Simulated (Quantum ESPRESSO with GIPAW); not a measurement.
# Working through the 13C shielding tensor of CH4N2O

A GIPAW calculation (PBEsol, plane-wave PAW, Quantum ESPRESSO with GIPAW in a patched development version; no macroscopic shape term) gives this shielding tensor, in ppm and Cartesian axes, for one C site of CH4N2O (atom 7; CON2; site symmetry 2mm):

```
     16.65       62.85        0.00
     62.85       16.65        0.00
      0.00        0.00      -16.60
```

The cell is the P-42_1m form of a database entry, atoms relaxed, static and at 0 K.

Reference lines, from the same functional and files: 13C: δ = (162.2 − σ), zero at TMS, fitted to 5 measured values, from C, Li2CO3, MgCO3, Na2CO3 and SiC, with a scatter of 0.85 ppm r.m.s., on σ without the shape term. Kinds of site that fitted badly were split off after the misses were seen, so the scatter is that of the points kept.

**Task.** Find the isotropic shielding, the principal values, span and skew, and the reduced anisotropy and asymmetry, and turn them into shifts.

1. The isotropic value is a third of the trace: (16.65 + 16.65 − 16.60) / 3 = 5.6 ppm.

2. Line positions depend to first order on the symmetric part alone, (σ + σᵀ)/2, which here differs from the tensor by rounding at most. Less the isotropic value it is

```
     11.08       62.85        0.00
     62.85       11.08        0.00
      0.00        0.00      -22.17
```

3. For this traceless matrix D, let p = tr(D²)/6 = 1440 and q = det(D)/2 = 42419. With φ = arccos(q / p^(3/2)) / 3 = 13.02°, the eigenvalues are 2√p cos(φ + 120°·m): 73.9, -22.2 and -51.8. So σ11 = -46.2, σ22 = -16.6 and σ33 = 79.5 ppm.

4. Span Ω = σ33 − σ11 = 125.7 ppm. Skew κ = 3(σ_iso − σ22)/Ω = 0.53.

5. In the Haeberlen order, zz is the value farthest from σ_iso (79.5), yy the nearest (-16.6). The reduced anisotropy is σ_zz − σ_iso = 73.9 ppm and η = (σ_yy − σ_xx)/(σ_zz − σ_iso) = 0.40.

6. On the shift scale δ = (162.2 − σ): δ_iso = 156.7 ppm, δ11 = 208.4, δ22 = 178.8, δ33 = 82.8 ppm. From the shielding alone, a static powder pattern of a rigid site has its edges at δ11 and δ33 and its peak at δ22; dipolar coupling to nearby protons would widen it unless decoupled. The line's scatter, 0.85 ppm, is the least error to expect on δ_iso.

Wall times in the study that this comes from, which may hold more runs than are used here (PBEsol, H4CN2O, 16 atoms, k-mesh 3×3×3, cutoff 55 Ry), all on 4 MPI ranks of Arm Neoverse V1, shared host:

| program | run | wall time |
| --- | --- | --- |
| Quantum ESPRESSO's pw.x | SCF | 28 s |
| Quantum ESPRESSO's gipaw.x | NMR shieldings | 2.4 min |

Each time is that of one step. Some steps read the files of earlier runs, which need not all be listed here.

[Banner, clock, file and message-heading lines were taken out of the pw.x and gipaw.x logs.]

[Logs are printed without paths, hosts, clocks, repeated set-up lines and the standing remarks that a program may print on its own settings, such as how far it seeks lower states.]

[Hosts, paths, dates, database ids (printed as entryN), source tags and the programs' standing remarks are cut or masked in the printed files.]

[This study's Quantum ESPRESSO runs used a patched development version (8.0dev).]
